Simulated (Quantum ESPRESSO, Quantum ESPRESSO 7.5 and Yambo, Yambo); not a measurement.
## FeS2 (Marcasite): G0W0 on several meshes in Yambo

Aim: the GW shift of FeS2 (Marcasite) against the k mesh.

Program: Quantum ESPRESSO 7.5 and Yambo 5.3.0. Level of theory: PBE and many-body steps on it, plane waves. Results are calculated unless marked as measured.

This is a report of a sequence of runs, with most program output left out.

### 1. The structure

It takes space group Pnnm (No. 58, orthorhombic). Conventional cell: a = 4.445 Å, b = 5.425 Å, c = 3.386 Å, α = 90.00°, β = 90.00°, γ = 90.00°. Nearest to Fe lie 6 S at 2.23 to 2.24 Å. Nearest to S lie 3 Fe at 2.23 to 2.24 Å and 1 S at 2.29 Å. Farther neighbours and most contacts between anions are not listed.

Geometry: measured (diffraction); atoms relaxed with PBE. The runs that relaxed it are not among those shown.

### 2. Empty states on the mesh, 4×2×4 mesh, 368 bands

This step: Quantum ESPRESSO 7.5; DFT, PBE, plane waves, norm-conserving pseudopotentials.

The sums over transitions need many empty states on a uniform mesh; this step solves for them.

Contents of pw.in:

```
&control
  calculation = 'nscf'
  prefix = 'x'
  outdir = 'o'
  pseudo_dir = 'pseudo'
/
&system
  ibrav = 0
  nat = 6
  ntyp = 2
  ecutwfc = 82.0
  nbnd = 368
  force_symmorphic = .true.
/
&electrons
  conv_thr = 1e-9
  electron_maxstep = 80
  diago_full_acc = .true.
  diago_thr_init = 5e-6
/
ATOMIC_SPECIES
  Fe 55.845 Fe.upf
  S 32.06 S.upf
CELL_PARAMETERS angstrom
  4.4446000000 0.0000000000 0.0000000000
  0.0000000000 5.4246000000 0.0000000000
  0.0000000000 0.0000000000 3.3864000000
ATOMIC_POSITIONS crystal
  Fe 0.0000000000 0.0000000000 0.0000000000
  Fe 0.5000000000 0.5000000000 0.5000000000
  S 0.2067948543 0.3748408759 0.0000000000
  S 0.7932051457 0.6251591241 0.0000000000
  S 0.7067948543 0.1251591241 0.5000000000
  S 0.2932051457 0.8748408759 0.5000000000
K_POINTS automatic
  4 2 4 0 0 0
```

Run with:

```sh
> OMP_NUM_THREADS=1 mpirun -n 4 pw.x -nk 4 -in pw.in > pw.out
```

Run time: 3.4 min. Hardware: 4 MPI ranks of Arm Neoverse V1, shared host; peak memory 1.1 GiB; 14 min of CPU time.

Numbers from this step:

```yaml
gap: 0.8232 eV
k_of_the_valence_top: 0.25, 0, 0.25
k_of_the_conduction_bottom: 0, -0.5, -0.5
least_direct_gap: 1.173 eV
k_points_computed: 18
lowest_point_of_the_top_converged_band_above_the_valence_top: 133.3389 eV
```

On this mesh the gap is 0.823 eV.

The density comes from a self-consistent run that is not shown.

### 3. Conversion and set-up

This step: Yambo 5.3.0; conversion and set-up on PBE, plane waves, norm-conserving pseudopotentials.

The states are converted to the many-body program's format and the q mesh is built.

Run with:

```sh
> (cd o/x.save; p2y > p2y.log; mv SAVE ../..); yambo > setup.log
```

### 4. 4×2×4

G0W0 replaces the xc potential by the self-energy, built once from these orbitals. Only a window of levels is corrected, while the sums run over the empty bands that the input names.

This step: G0W0 on PBE, plane waves, norm-conserving pseudopotentials.

Contents of gw2.in:

```
HF_and_locXC
gw0
dyson
ppa
em1d
rim_cut
RandQpts= 1000000
RandGvec= 1 RL
EXXRLvcs= 82 Ry
VXCRLvcs= 328 Ry
Chimod= "HARTREE"
% BndsRnXp
 1 | 166 |
%
NGsBlkXp= 10 Ry
% LongDrXp
 1 | 1 | 1 |
%
% GbndRnge
 1 | 166 |
%
DysSolver= "n"
ExtendOut
PPAPntXp= 27.21138 eV
% QPkrange
 8 | 8 | 27 | 30 |
 6 | 6 | 27 | 30 |
 1 | 1 | 27 | 30 |
%
```

Run with:

```sh
> OMP_NUM_THREADS=2 mpirun -n 2 yambo -F gw2.in -J gw2 -C gw2 > gw2.log
```

Numbers from this step:

| Quantity | Value |
| --- | --- |
| G0W0 gap on the points computed | 0.3015 eV |
| starting gap on the mesh | 0.8232 eV |
| k of the valence top | 0.25, 0, 0.25 |
| k of the conduction bottom | 0, 0, 0 |
| least direct G0W0 gap on the computed points | 0.6448 eV |
| Z at the valence top | 0.7206 |
| Z at the conduction bottom | 0.7840 |

The gap on the mesh goes from 0.82 eV to 0.30 eV, a correction of −0.52 eV.

### 5. Empty states on the mesh, 2×2×2 mesh, 166 bands

This step: Quantum ESPRESSO 7.5; DFT, PBE, plane waves, norm-conserving pseudopotentials.

pw.in: that of step 2 with these lines changed.

```diff
@@ -11,3 +11,3 @@
   ecutwfc = 82.0
-  nbnd = 368
+  nbnd = 166
   force_symmorphic = .true.
@@ -35,2 +35,2 @@
 K_POINTS automatic
-  4 2 4 0 0 0
+  2 2 2 0 0 0
```

Run with:

```sh
> OMP_NUM_THREADS=1 mpirun -n 4 pw.x -nk 4 -in pw.in > pw.out
```

The job ended after 24 s (4 MPI ranks; peak memory 0.63 GiB).

This step gave:

```
gap                                                           : 0.9413 eV
k of the valence top                                          : -0.5, 0, 0
k of the conduction bottom                                    : 0, -0.5, -0.5
least direct gap                                              : 1.173 eV
k points computed                                             : 8
lowest point of the top converged band, above the valence top : 68.2036 eV
```

On this mesh the gap is 0.941 eV.

### 6. Conversion and set-up

This step: Yambo 5.3.0; conversion and set-up on PBE, plane waves, norm-conserving pseudopotentials.

Run with:

```sh
> (cd o/x.save; p2y > p2y.log; mv SAVE ../..); yambo > setup.log
```

### 7. 2×2×2

This step: G0W0 on PBE, plane waves, norm-conserving pseudopotentials.

gw11.in, as its differences from gw2.in of step 4:

```diff
@@ -25,4 +25,4 @@
 % QPkrange
- 8 | 8 | 27 | 30 |
- 6 | 6 | 27 | 30 |
+ 5 | 5 | 27 | 30 |
+ 4 | 4 | 27 | 30 |
  1 | 1 | 27 | 30 |
```

Run with:

```sh
> OMP_NUM_THREADS=2 mpirun -n 2 yambo -F gw11.in -J gw11 -C gw11 > gw11.log
```

Numbers from this step:

- G0W0 gap on the points computed: 0.5593 eV
- starting gap on the mesh: 0.9413 eV
- k of the valence top: 0, -0.5, -0.5
- k of the conduction bottom: 0, 0, 0
- least direct G0W0 gap on the computed points: 0.6681 eV
- Z at the valence top: 0.7062
- Z at the conduction bottom: 0.7830

Against G0W0 in Yambo (4×2×4 mesh, 166 bands, screening to 136.1 eV, Godby-Needs plasmon pole), the gap moves by +0.258 eV.

### 8. Empty states on the mesh, 4×4×4 mesh, 166 bands

This step: Quantum ESPRESSO 7.5; DFT, PBE, plane waves, norm-conserving pseudopotentials.

pw.in: that of step 5 with these lines changed.

```diff
@@ -35,2 +35,2 @@
 K_POINTS automatic
-  2 2 2 0 0 0
+  4 4 4 0 0 0
```

Run with:

```sh
> OMP_NUM_THREADS=1 mpirun -n 4 pw.x -nk 4 -in pw.in > pw.out
```

It took 92 s on 4 MPI ranks; peak memory 0.63 GiB.

Numbers from this step:

- gap: 0.8232 eV
- k of the valence top: 0.25, 0, 0.25
- k of the conduction bottom: 0, -0.5, -0.5
- least direct gap: 1.134 eV
- k points computed: 30
- lowest point of the top converged band, above the valence top: 67.7290 eV

On this mesh the gap is 0.823 eV.

### 9. Conversion and set-up

This step: Yambo 5.3.0; conversion and set-up on PBE, plane waves, norm-conserving pseudopotentials.

Run with:

```sh
> (cd o/x.save; p2y > p2y.log; mv SAVE ../..); yambo > setup.log
```

### 10. 4×4×4

This step: G0W0 on PBE, plane waves, norm-conserving pseudopotentials.

gw12.in, as its differences from gw11.in of step 7:

```diff
@@ -25,4 +25,5 @@
 % QPkrange
- 5 | 5 | 27 | 30 |
- 4 | 4 | 27 | 30 |
+ 11 | 11 | 27 | 30 |
+ 9 | 9 | 27 | 30 |
+ 29 | 29 | 27 | 30 |
  1 | 1 | 27 | 30 |
```

Run with:

```sh
> OMP_NUM_THREADS=2 mpirun -n 2 yambo -F gw12.in -J gw12 -C gw12 > gw12.log
```

Numbers from this step:

```yaml
g0w0_gap_on_the_mesh: 0.2980 eV
starting_gap_on_the_mesh: 0.8232 eV
k_of_the_valence_top: 0.25, 0, 0.25
k_of_the_conduction_bottom: 0, 0, 0
least_direct_g0w0_gap_on_the_computed_points: 0.6330 eV
```

Against G0W0 in Yambo (4×2×4 mesh, 166 bands, screening to 136.1 eV, Godby-Needs plasmon pole), the gap moves by −0.003 eV.

### 11. The runs together

```tsv
run	mesh	bands	screening cutoff (eV)	DFT gap (eV)	gap on the mesh (eV)	direct (eV)
4×2×4	4×2×4	166	136.1	0.823	0.301	0.645
2×2×2	2×2×2	166	136.1	0.941	0.559	0.668
4×4×4	4×4×4	166	136.1	0.823	0.298	0.633
```

### 12. Results

| Quantity | Value |
| --- | --- |
| 4×2×4 | 0.301 eV |
| 2×2×2 | 0.559 eV |
| 4×4×4 | 0.298 eV |
| known limits | not at the basis limit; no spin polarisation; d states lean on the start; coarse k mesh |

2×2×2: +0.258 eV against 4×2×4, +0.118 eV of it in the start. 4×4×4: −0.003 eV against 4×2×4. Bands and cutoff are finite, so the gap is not at the basis limit. The miss can reach some tenths of an eV and take either sign; the mesh is an error of its own. The 4×2×4 mesh is coarse for this cell, which bears on the long-range parts of exchange and screening. The runs have no spin polarisation. For a closed low-spin shell that is the natural state; where a d or f shell is open it is a constraint, and the gap is then not the crystal's own. With d states at the gap, one-shot GW leans hard on its start.

[Paths, hosts, dates, memory and timing lines, banners, echoed tables and standing remarks are left out of the program output.]

[Logs are printed without paths, hosts, clocks, repeated set-up lines and the standing remarks that a program may print on its own settings, such as how far it seeks lower states.]

[Runs of the session that timed out or met a known fault of the program may be left out.]

[Hosts, paths, dates, database ids (printed as entryN), source tags and the programs' standing remarks are cut or masked in the printed files.]
